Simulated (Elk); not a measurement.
# MgSe (F-43m): optical spectra by all-electron TDDFT kernels and BSE

Can a cheap TDDFT kernel stand in for the Bethe-Salpeter equation in MgSe (F-43m)?

Program: Elk 11.2.3 (patched build). Level of theory: LDA with a scissors shift, linear response and BSE, all-electron APW+lo. Results are calculated unless marked as measured.

## Step 1: The starting structure

It takes space group F-43m (No. 216, cubic). Conventional cell: a = 5.938 Å, b = 5.938 Å, c = 5.938 Å, α = 90.00°, β = 90.00°, γ = 90.00°. Nearest to Mg lie 4 Se at 2.57 Å. Nearest to Se lie 4 Mg at 2.57 Å. Farther neighbours and most contacts between anions are not listed.

Structure file:

```cif
data_structure
_symmetry_space_group_name_H-M 'P 1'
_symmetry_Int_Tables_number 1
_cell_length_a 4.1987
_cell_length_b 4.1987
_cell_length_c 4.1987
_cell_angle_alpha 60.000
_cell_angle_beta 60.000
_cell_angle_gamma 60.000
_cell_volume 52.34
loop_
_atom_site_label
_atom_site_type_symbol
_atom_site_fract_x
_atom_site_fract_y
_atom_site_fract_z
_atom_site_occupancy
Mg1 Mg 0.00000 0.00000 0.00000 1
Se2 Se 0.25000 0.25000 0.25000 1
```

The cell and positions are those that the Materials Project relaxed with its own functionals (PBE, PBE+U or r2SCAN), kept fixed. This is not the form that MgSe usually takes at ambient conditions.

## Step 2: Ground state

Input file elk.in:

```
tasks
  0

xctype
  3

rgkmax
  8.5

gmaxvr
  18.0

lmaxapw
  10

lmaxo
  8

nxlo
  2

lorbcnd
  .true.

autolinengy
  .true.

tshift
  .false.

ngridk
  6 6 6

swidth
  0.0005

maxscl
  80

sppath
  './'

avec
  0.0000000000 5.6104602259 5.6104602259
  5.6104602259 0.0000000000 5.6104602259
  5.6104602259 5.6104602259 -0.0000000000

atoms
  2
  'Mg.in'
  1
  0.0000000000 0.0000000000 0.0000000000
  'Se.in'
  1
  0.2500000000 0.2500000000 0.2500000000
```

Run with:

```bash
$ OMP_NUM_THREADS=8 elk > log
```

Numbers of over 12 decimals in the logs are rounded to 6 here.

Output:

```text
┌─────────────────────────┐
│ Elk code version 11.2.3 │
└─────────────────────────┘

All units are atomic (Hartree, Bohr, etc.)

┌─────────────────────────────────────────────────┐
│ Ground-state run starting from atomic densities │
└─────────────────────────────────────────────────┘

Lattice vectors :
   0.000000000       5.610460226       5.610460226
   5.610460226       0.000000000       5.610460226
   5.610460226       5.610460226      -0.000000000

Reciprocal lattice vectors :
 -0.5599527538      0.5599527538      0.5599527538
  0.5599527538     -0.5599527538      0.5599527538
  0.5599527538      0.5599527538     -0.5599527538

Unit cell volume      :    353.2038748
Brillouin zone volume :   0.7022862181

Muffin-tin inner radius fraction :   0.1000000000E-01

Nuclei treated as point charges

Species : 1 (Mg)
 parameters loaded from : Mg.in
 name : magnesium
 nuclear charge    :   -12.00000000
 electronic charge :    12.00000000
 atomic mass :    44305.30466
 muffin-tin radius :    2.200000000
 number of radial points in muffin-tin :    397
 inner part over the whole radius :   0.9753128076E-02
 number on inner part of muffin-tin    :    276
 approximate nuclear radius :   0.5710277704E-04
 number of mesh points to nuclear radius :    121
 atomic positions (lattice), magnetic fields (Cartesian) :
  1 :   0.00000000  0.00000000  0.00000000    0.00000000  0.00000000  0.00000000

Species : 2 (Se)
 parameters loaded from : Se.in
 name : selenium
 nuclear charge    :   -34.00000000
 electronic charge :    34.00000000
 atomic mass :    143935.2749
 muffin-tin radius :    2.400000000
 number of radial points in muffin-tin :    497
 inner part over the whole radius :   0.9976188588E-02
 number on inner part of muffin-tin    :    352
 approximate nuclear radius :   0.7785908700E-04
 number of mesh points to nuclear radius :    172
 atomic positions (lattice), magnetic fields (Cartesian) :
  1 :   0.25000000  0.25000000  0.25000000    0.00000000  0.00000000  0.00000000

Total number of atoms per unit cell :    2
Total muffin-tin volume :    102.5080739
 ratio of muffin-tin to unit cell volume :   0.2902235259

Spin treatment :
 spin-unpolarised

Number of Bravais lattice symmetries :   48
Number of crystal symmetries         :   24
Crystal has no inversion symmetry
Complex Hermitian eigensolver will be used

k-point grid :      6     6     6
k-point offset :    0.000000000       0.000000000       0.000000000
k-point set is reduced with full crystal symmetry group
Total number of k-points :       22

Muffin-tin radius times maximum |G+k| :    8.500000000
 using average radius
Maximum |G+k| for APW functions       :    3.695652174
Maximum (1/2)|G+k|²                   :    6.828922495
Maximum |G| for potential and density :    18.00000000
Constant for pseudocharge density :   11
 order of it for each species :   18  18
[...]
└─────────────────┘

Energies :
 Fermi                       :    -0.39545010090050E-01
 sum of occupied eigenvalues :     -1516.9584315112
 electron kinetic            :      2684.2775716402
 core electron kinetic       :      2409.1932510806
 Coulomb                     :     -5210.6496859057
 Coulomb potential           :     -4061.2140049261
 nuclear-nuclear             :     -294.74856703182
 electron-nuclear            :     -5775.0730403770
 Hartree                     :      859.17192150312
 Madelung                    :     -3180.0426834427
 xc potential                :     -140.02199822539
 exchange                    :     -96.588985979837
 correlation                 :     -3.986078
 electron entropic           :    -0.10246910303774E-11
 total energy                :     -2626.9471786333

Difference between fixed linearisation and Fermi energies (dlefe) :  -0.1028726705

Density of states at Fermi energy :   0.1998629781E-06
 (states/Hartree/unit cell)

Estimated indirect band gap :   0.1125948714
 from k-point 1 to k-point 1
Estimated direct band gap   :   0.1125948714
 at k-point 1

Charges :
 core                        :    20.00000000
 valence                     :    26.00000000
 interstitial                :    2.695216354
 muffin-tins (core leakage)
  species : 1 (Mg)
   atom 1                    :    10.43572200     ( -0.1573064654E-05)
  species : 2 (Se)
   atom 1                    :    32.86906165     (  0.5415957433E-04)
 total in muffin-tins        :    43.30478365
 total calculated charge     :    45.99998031
 total charge                :    46.00000000
 error                       :   0.1968949520E-04

[... loops left out ...]

┌──────────────────┐
│ Loop number : 15 │
└──────────────────┘

Energies :
 Fermi                       :     0.63162939727446E-01
 sum of occupied eigenvalues :     -1512.4415104353
 electron kinetic            :      2683.7175806262
 core electron kinetic       :      2409.2948279759
 Coulomb                     :     -5209.9314050261
 Coulomb potential           :     -4063.1093715709
 nuclear-nuclear             :     -294.74856703182
 electron-nuclear            :     -5771.7690382958
 Hartree                     :      856.58620030155
 Madelung                    :     -3178.3767192407
 xc potential                :     -133.04971949060
 exchange                    :     -96.503562810800
 correlation                 :     -3.981524
 electron entropic           :    -0.10227537634248E-11
 total energy                :     -2626.6989112683

Difference between fixed linearisation and Fermi energies (dlefe) :  -0.1229280545

Density of states at Fermi energy :   0.1998654551E-06
 (states/Hartree/unit cell)

Estimated indirect band gap :   0.8822357683E-01
 from k-point 1 to k-point 1
Estimated direct band gap   :   0.8822357683E-01
 at k-point 1

Charges :
 core                        :    20.00000000
 valence                     :    26.00000000
 interstitial                :    2.876660997
 muffin-tins (core leakage)
  species : 1 (Mg)
   atom 1                    :    10.49988753     ( -0.1573064654E-05)
  species : 2 (Se)
   atom 1                    :    32.62345148     (  0.5407095008E-04)
 total in muffin-tins        :    43.12333900
 total calculated charge     :    45.99997630
 total charge                :    46.00000000
 error                       :   0.2369989704E-04

┌──────────────────────────────┐
│ Self-consistent loop stopped │
└──────────────────────────────┘

Wrote STATE.OUT
```

Elapsed: 12 s, on 8 threads of Arm Neoverse V1, shared host; peak memory 0.22 GiB; 68 s of CPU time.

Gap 2.40 eV, least direct gap 2.40 eV on this mesh.

## Step 3: TB09 potential

The TB09 potential is fitted to give wider gaps than a GGA at the cost of a density functional; the difference of the two least direct gaps sets the scissors shift.

elk.in, as its differences from that of step 2:

```diff
@@ -4,3 +4,3 @@
 xctype
-  3
+  100 208 12
 
@@ -18,9 +18,3 @@
 
-nxlo
-  2
-
 lorbcnd
-  .true.
-
-autolinengy
   .true.
@@ -37,3 +31,12 @@
 maxscl
-  80
+  35
+
+mixtype
+  3
+
+epspot
+  1.e-5
+
+epsengy
+  1.0
```

Run with:

```bash
$ OMP_NUM_THREADS=8 elk > log
```

Output:

```text
┌─────────────────────────┐
│ Elk code version 11.2.3 │
└─────────────────────────┘

All units are atomic (Hartree, Bohr, etc.)

┌─────────────────────────────────────────────────┐
│ Ground-state run starting from atomic densities │
└─────────────────────────────────────────────────┘

Lattice vectors :
   0.000000000       5.610460226       5.610460226
   5.610460226       0.000000000       5.610460226
   5.610460226       5.610460226      -0.000000000

Reciprocal lattice vectors :
 -0.5599527538      0.5599527538      0.5599527538
[...]
valence                     :    26.00000000
 interstitial                :    2.830178202
 muffin-tins (core leakage)
  species : 1 (Mg)
   atom 1                    :    10.43012016     ( -0.9828258518E-07)
  species : 2 (Se)
   atom 1                    :    32.73970163     (  0.5395010346E-04)
 total in muffin-tins        :    43.16982180
 total calculated charge     :    45.99997822
 total charge                :    46.00000000
 error                       :   0.2178369172E-04

Tran-Blaha '09 constant c :    1.237869332

┌──────────────────────────────┐
│ Self-consistent loop stopped │
└──────────────────────────────┘

Wrote STATE.OUT
[key lines of the parts left out:]
total energy                :     -2525.8862799748
```

Elapsed: 46 s, on 8 threads; peak memory 0.3 GiB.

Gap 4.13 eV, least direct gap 4.13 eV on this mesh. The potential's own target was not met, but the gap had settled. The shift taken is 1.730 eV.

## Step 4: Shifted mesh for spectra

Spectra converge faster on a mesh shifted off the symmetry points, so the states are solved again there.

elk.in, as its differences from that of step 3:

```diff
@@ -4,3 +4,3 @@
 xctype
-  100 208 12
+  3
 
@@ -18,3 +18,9 @@
 
+nxlo
+  2
+
 lorbcnd
+  .true.
+
+autolinengy
   .true.
@@ -25,3 +31,3 @@
 ngridk
-  6 6 6
+  4 4 4
 
@@ -31,12 +37,9 @@
 maxscl
-  35
+  80
 
-mixtype
-  3
+vkloff
+  0.05 0.15 0.25
 
-epspot
-  1.e-5
-
-epsengy
-  1.0
+nempty
+  10
```

Run with:

```bash
$ OMP_NUM_THREADS=8 elk > log
```

Output:

```text
┌─────────────────────────┐
│ Elk code version 11.2.3 │
└─────────────────────────┘

All units are atomic (Hartree, Bohr, etc.)

┌─────────────────────────────────────────────────┐
│ Ground-state run starting from atomic densities │
└─────────────────────────────────────────────────┘

Lattice vectors :
   0.000000000       5.610460226       5.610460226
   5.610460226       0.000000000       5.610460226
   5.610460226       5.610460226      -0.000000000

Reciprocal lattice vectors :
 -0.5599527538      0.5599527538      0.5599527538
[...]
Charges :
 core                        :    20.00000000
 valence                     :    26.00000000
 interstitial                :    2.874849121
 muffin-tins (core leakage)
  species : 1 (Mg)
   atom 1                    :    10.49932354     ( -0.1573064653E-05)
  species : 2 (Se)
   atom 1                    :    32.62582734     (  0.5408463000E-04)
 total in muffin-tins        :    43.12515088
 total calculated charge     :    45.99997715
 total charge                :    46.00000000
 error                       :   0.2284770386E-04

┌──────────────────────────────┐
│ Self-consistent loop stopped │
└──────────────────────────────┘

Wrote STATE.OUT
[key lines of the parts left out:]
total energy                :     -2626.6984496356
```

Run time: 27 s. Hardware: 8 threads; peak memory 0.23 GiB.

Gap 2.62 eV, least direct gap 2.62 eV on this mesh.

## Step 5: Independent particles

The simplest spectrum: a sum over transitions, no local fields.

elk.in, as its differences from that of step 4:

```diff
@@ -1,3 +1,4 @@
 tasks
-  0
+  120
+  121
 
@@ -33,8 +34,2 @@
 
-swidth
-  0.0005
-
-maxscl
-  80
-
 vkloff
@@ -44,2 +39,20 @@
   10
+
+swidth
+  0.00551
+
+scissor
+  0.06358
+
+gmaxrf
+  2.5
+
+wplot
+  262 100 0
+  0.0 0.4826
+
+optcomp
+  1 1
+  2 2
+  3 3
```

Run with:

```bash
$ OMP_NUM_THREADS=8 elk > log
```

Output:

```text
┌─────────────────────────────────┐
│ Elk code version 11.2.3 started │
└─────────────────────────────────┘

┌────────────────────┐
│ Current task : 120 │
└────────────────────┘

Info(genpmat): 1 of 64 k-points
Info(genpmat): 7 of 64 k-points
[... further progress lines ...]

Info(writepmat):
 momentum matrix elements written to file PMAT.OUT

┌────────────────────┐
│ Current task : 121 │
└────────────────────┘
Info(dielectric): 1 of 64 k-points
Info(dielectric): 4 of 64 k-points
[... further progress lines ...]

Info(dielectric):
 dielectric tensor written to EPSILON_ij.OUT
 optical conductivity written to SIGMA_ij.OUT
 for components
  i = 1, j = 1
  i = 2, j = 2
  i = 3, j = 3

┌──────────────────┐
│ Elk code stopped │
└──────────────────┘
```

It took 1.2 s on 8 threads; peak memory 0.16 GiB; 4.8 s of CPU time.

ε(0) = 4.65, tallest peak 12.3 at 7.12 eV.

## Step 6: RPA with local fields

Local fields come in through the Hartree kernel.

elk.in, as its differences from that of step 5:

```diff
@@ -1,4 +1,3 @@
 tasks
-  120
-  121
+  320
 
@@ -47,3 +46,3 @@
 gmaxrf
-  2.5
+  1.5
 
@@ -57,2 +56,5 @@
   3 3
+
+fxctype
+  1
```

Run with:

```bash
$ OMP_NUM_THREADS=8 elk > log
```

Output:

```text
┌─────────────────────────────────┐
│ Elk code version 11.2.3 started │
└─────────────────────────────────┘

┌────────────────────┐
│ Current task : 320 │
└────────────────────┘
Info(tddftlr): 1 of 64 k-points
Info(tddftlr): 2 of 64 k-points
[... further progress lines ...]

Info(tddftlr):
 Dielectric tensor written to EPSILON_TDDFT_ij.OUT
 Inverse written to EPSINV_TDDFT_ij.OUT
 Macroscopic part written to EPSM_TDDFT_ij.OUT
 for components
  i = 1, j = 1
  i = 2, j = 2
  i = 3, j = 3

 Faraday angle parameters Δδ and Δβ written to FARADAY.OUT
 MOKE Kerr angle written to KERR_TDDFT.OUT
 Magnetic linear dichroism (MLD) spectrum written to MLD.OUT

 Note that the q-vector is zero and therefore the head of the
 tensor is a 3 × 3 matrix and the wings are 3 × ngrf matrices

┌──────────────────┐
│ Elk code stopped │
└──────────────────┘
```

It took 2.7 s on 8 threads; peak memory 0.18 GiB.

ε(0) = 4.08, tallest peak 10.1 at 6.22 eV.

## Step 7: Bootstrap kernel

The bootstrap kernel is long-ranged and tied to the screening, and can bind an exciton.

elk.in, as its differences from that of step 6:

```diff
@@ -58,3 +58,3 @@
 fxctype
-  1
+  210
```

Run with:

```bash
$ OMP_NUM_THREADS=8 elk > log
```

Output:

```text
┌─────────────────────────────────┐
│ Elk code version 11.2.3 started │
└─────────────────────────────────┘

┌────────────────────┐
│ Current task : 320 │
└────────────────────┘
Info(tddftlr): 1 of 64 k-points
Info(tddftlr): 2 of 64 k-points
[... further progress lines ...]
Info(tddftlr): done 10 bootstrap iterations
 head of matrix v⁻¹⸍² f_xc v⁻¹⸍² :   0.1751394656
  multiplied by -4π gives α :   -2.200867435

Info(tddftlr):
 Dielectric tensor written to EPSILON_TDDFT_ij.OUT
 Inverse written to EPSINV_TDDFT_ij.OUT
 Macroscopic part written to EPSM_TDDFT_ij.OUT
 for components
  i = 1, j = 1
  i = 2, j = 2
  i = 3, j = 3

 Faraday angle parameters Δδ and Δβ written to FARADAY.OUT
 MOKE Kerr angle written to KERR_TDDFT.OUT
 Magnetic linear dichroism (MLD) spectrum written to MLD.OUT

 Note that the q-vector is zero and therefore the head of the
 tensor is a 3 × 3 matrix and the wings are 3 × ngrf matrices

┌──────────────────┐
│ Elk code stopped │
└──────────────────┘
```

Run time: 2.7 s. Hardware: 8 threads; peak memory 0.18 GiB; 17 s of CPU time.

ε(0) = 4.65, tallest peak 14.6 at 6.06 eV.

## Step 8: Adiabatic LDA kernel

A local kernel lacks the 1/q² term that binds excitons in a solid.

elk.in, as its differences from that of step 7:

```diff
@@ -58,3 +58,3 @@
 fxctype
-  210
+  3
```

Run with:

```bash
$ OMP_NUM_THREADS=8 elk > log
```

Output:

```text
┌─────────────────────────────────┐
│ Elk code version 11.2.3 started │
└─────────────────────────────────┘

┌────────────────────┐
│ Current task : 320 │
└────────────────────┘
Info(tddftlr): 1 of 64 k-points
Info(tddftlr): 2 of 64 k-points
[... further progress lines ...]

Info(tddftlr):
 Dielectric tensor written to EPSILON_TDDFT_ij.OUT
 Inverse written to EPSINV_TDDFT_ij.OUT
 Macroscopic part written to EPSM_TDDFT_ij.OUT
 for components
  i = 1, j = 1
  i = 2, j = 2
  i = 3, j = 3

 Faraday angle parameters Δδ and Δβ written to FARADAY.OUT
 MOKE Kerr angle written to KERR_TDDFT.OUT
 Magnetic linear dichroism (MLD) spectrum written to MLD.OUT

 Note that the q-vector is zero and therefore the head of the
 tensor is a 3 × 3 matrix and the wings are 3 × ngrf matrices

┌──────────────────┐
│ Elk code stopped │
└──────────────────┘
```

Wall time 4.5 s (8 threads); peak memory 0.18 GiB; 19 s of CPU time.

ε(0) = 4.23, tallest peak 10.5 at 6.22 eV.

## Step 9: Inverse dielectric matrix

The static inverse dielectric matrix screens the electron-hole attraction in the next steps.

elk.in, as its differences from that of step 8:

```diff
@@ -1,3 +1,3 @@
 tasks
-  320
+  180
 
@@ -46,3 +46,3 @@
 gmaxrf
-  1.5
+  2.5
 
@@ -56,5 +56,2 @@
   3 3
-
-fxctype
-  3
```

Run with:

```bash
$ OMP_NUM_THREADS=8 elk > log
```

Output:

```text
┌─────────────────────────────────┐
│ Elk code version 11.2.3 started │
└─────────────────────────────────┘

┌────────────────────┐
│ Current task : 180 │
└────────────────────┘

Info(epsinv): 1 of 10 q-points
Info(epsinv): 2 of 10 q-points
[... further progress lines ...]

Info(writeepsinv):
 inverse RPA dielectric function, ϵ⁻¹(G,G',q,w), written to EPSINV.OUT

┌──────────────────┐
│ Elk code stopped │
└──────────────────┘
```

Elapsed: 46 s, on 8 threads; peak memory 0.19 GiB.

## Step 10: BSE

Light makes an electron and a hole together. The Bethe-Salpeter equation adds their screened attraction and their exchange, in a window of bands around the gap.

elk.in, as its differences from that of step 9:

```diff
@@ -1,3 +1,5 @@
 tasks
-  180
+  185
+  186
+  187
 
@@ -57,2 +59,8 @@
 
+nvbse
+  3
+
+ncbse
+  3
+
 sppath
```

Run with:

```bash
$ OMP_NUM_THREADS=8 elk > log
```

Output:

```text
┌─────────────────────────────────┐
│ Elk code version 11.2.3 started │
└─────────────────────────────────┘

┌────────────────────┐
│ Current task : 185 │
└────────────────────┘

Info(writehmlbse): setting up BSE Hamiltonian matrix
Info(hmlxbse): 1 of 64 k-points
Info(hmlxbse): 8 of 64 k-points
[... further progress lines ...]

Info(writehmlbse): BSE Hamiltonian matrix written to HMLBSE.OUT

┌────────────────────┐
│ Current task : 186 │
└────────────────────┘
Info(writeevbse): diagonalising the BSE Hamiltonian matrix

Info(writeevbse):
 BSE eigenvectors and eigenvalues written to EVBSE.OUT
 BSE eigenvalues written to EIGVAL_BSE.OUT

┌────────────────────┐
│ Current task : 187 │
└────────────────────┘

Info(dielectric_bse):
 dielectric tensor written to EPSILON_BSE_ij.OUT
 for components
  i = 1, j = 1
  i = 2, j = 2
  i = 3, j = 3

┌──────────────────┐
│ Elk code stopped │
└──────────────────┘
```

Elapsed: 24 s, on 8 threads; peak memory 0.21 GiB.

ε(0) = 4.92, tallest peak 17.9 at 5.06 eV; lowest state 3.731 eV.

The ε₂, BSE has structure finer than the step of the table below, so its rows give means over 0.5 eV, whole bins alone (the curve runs from 0 to 13.1 eV). Peaks (eV: height): 3.76: 6.96, 5.06: 17.9, 6.47: 8.28, 8.42: 5.50.

Broadening 0.15 eV; scissors 1.73 eV from TB09; shifted mesh; transition window only; mean of xx, yy and zz. Limits: finite bands, cutoff and mesh; coarse k mesh; exciton not shown settled in the k mesh. The ε₂, BSE by photon energy; means over each step:

photon energy (eV), ε₂, BSE and a bar:
```
      0.5        0.0 
      1.0        0.0 
      1.5        0.1 
      2.0        0.1 
      2.5        0.2 
      3.0        0.5 #
      3.5        2.9 #######
      4.0        3.8 #########
      4.5        2.3 #####
      5.0       12.8 ##############################
      5.5        9.9 #######################
      6.0        5.6 #############
      6.5        7.3 #################
      7.0        5.5 #############
      7.5        4.0 #########
      8.0        3.8 #########
      8.5        4.8 ###########
      9.0        2.3 #####
      9.5        1.8 ####
     10.0        1.5 ###
     10.5        0.9 ##
     11.0        0.4 #
     11.5        0.2 
     12.0        0.1 
     12.5        0.1
```

[end of part 1 of 2]

[Paths, hosts, dates, memory and timing lines, banners, echoed tables and standing remarks are left out of the program output.]

[Logs are printed without paths, hosts, clocks, repeated set-up lines and the standing remarks that a program may print on its own settings, such as how far it seeks lower states.]

[Runs of the session that timed out or met a known fault of the program may be left out.]

[Hosts, paths, dates, database ids (printed as entryN), source tags and the programs' standing remarks are cut or masked in the printed files.]
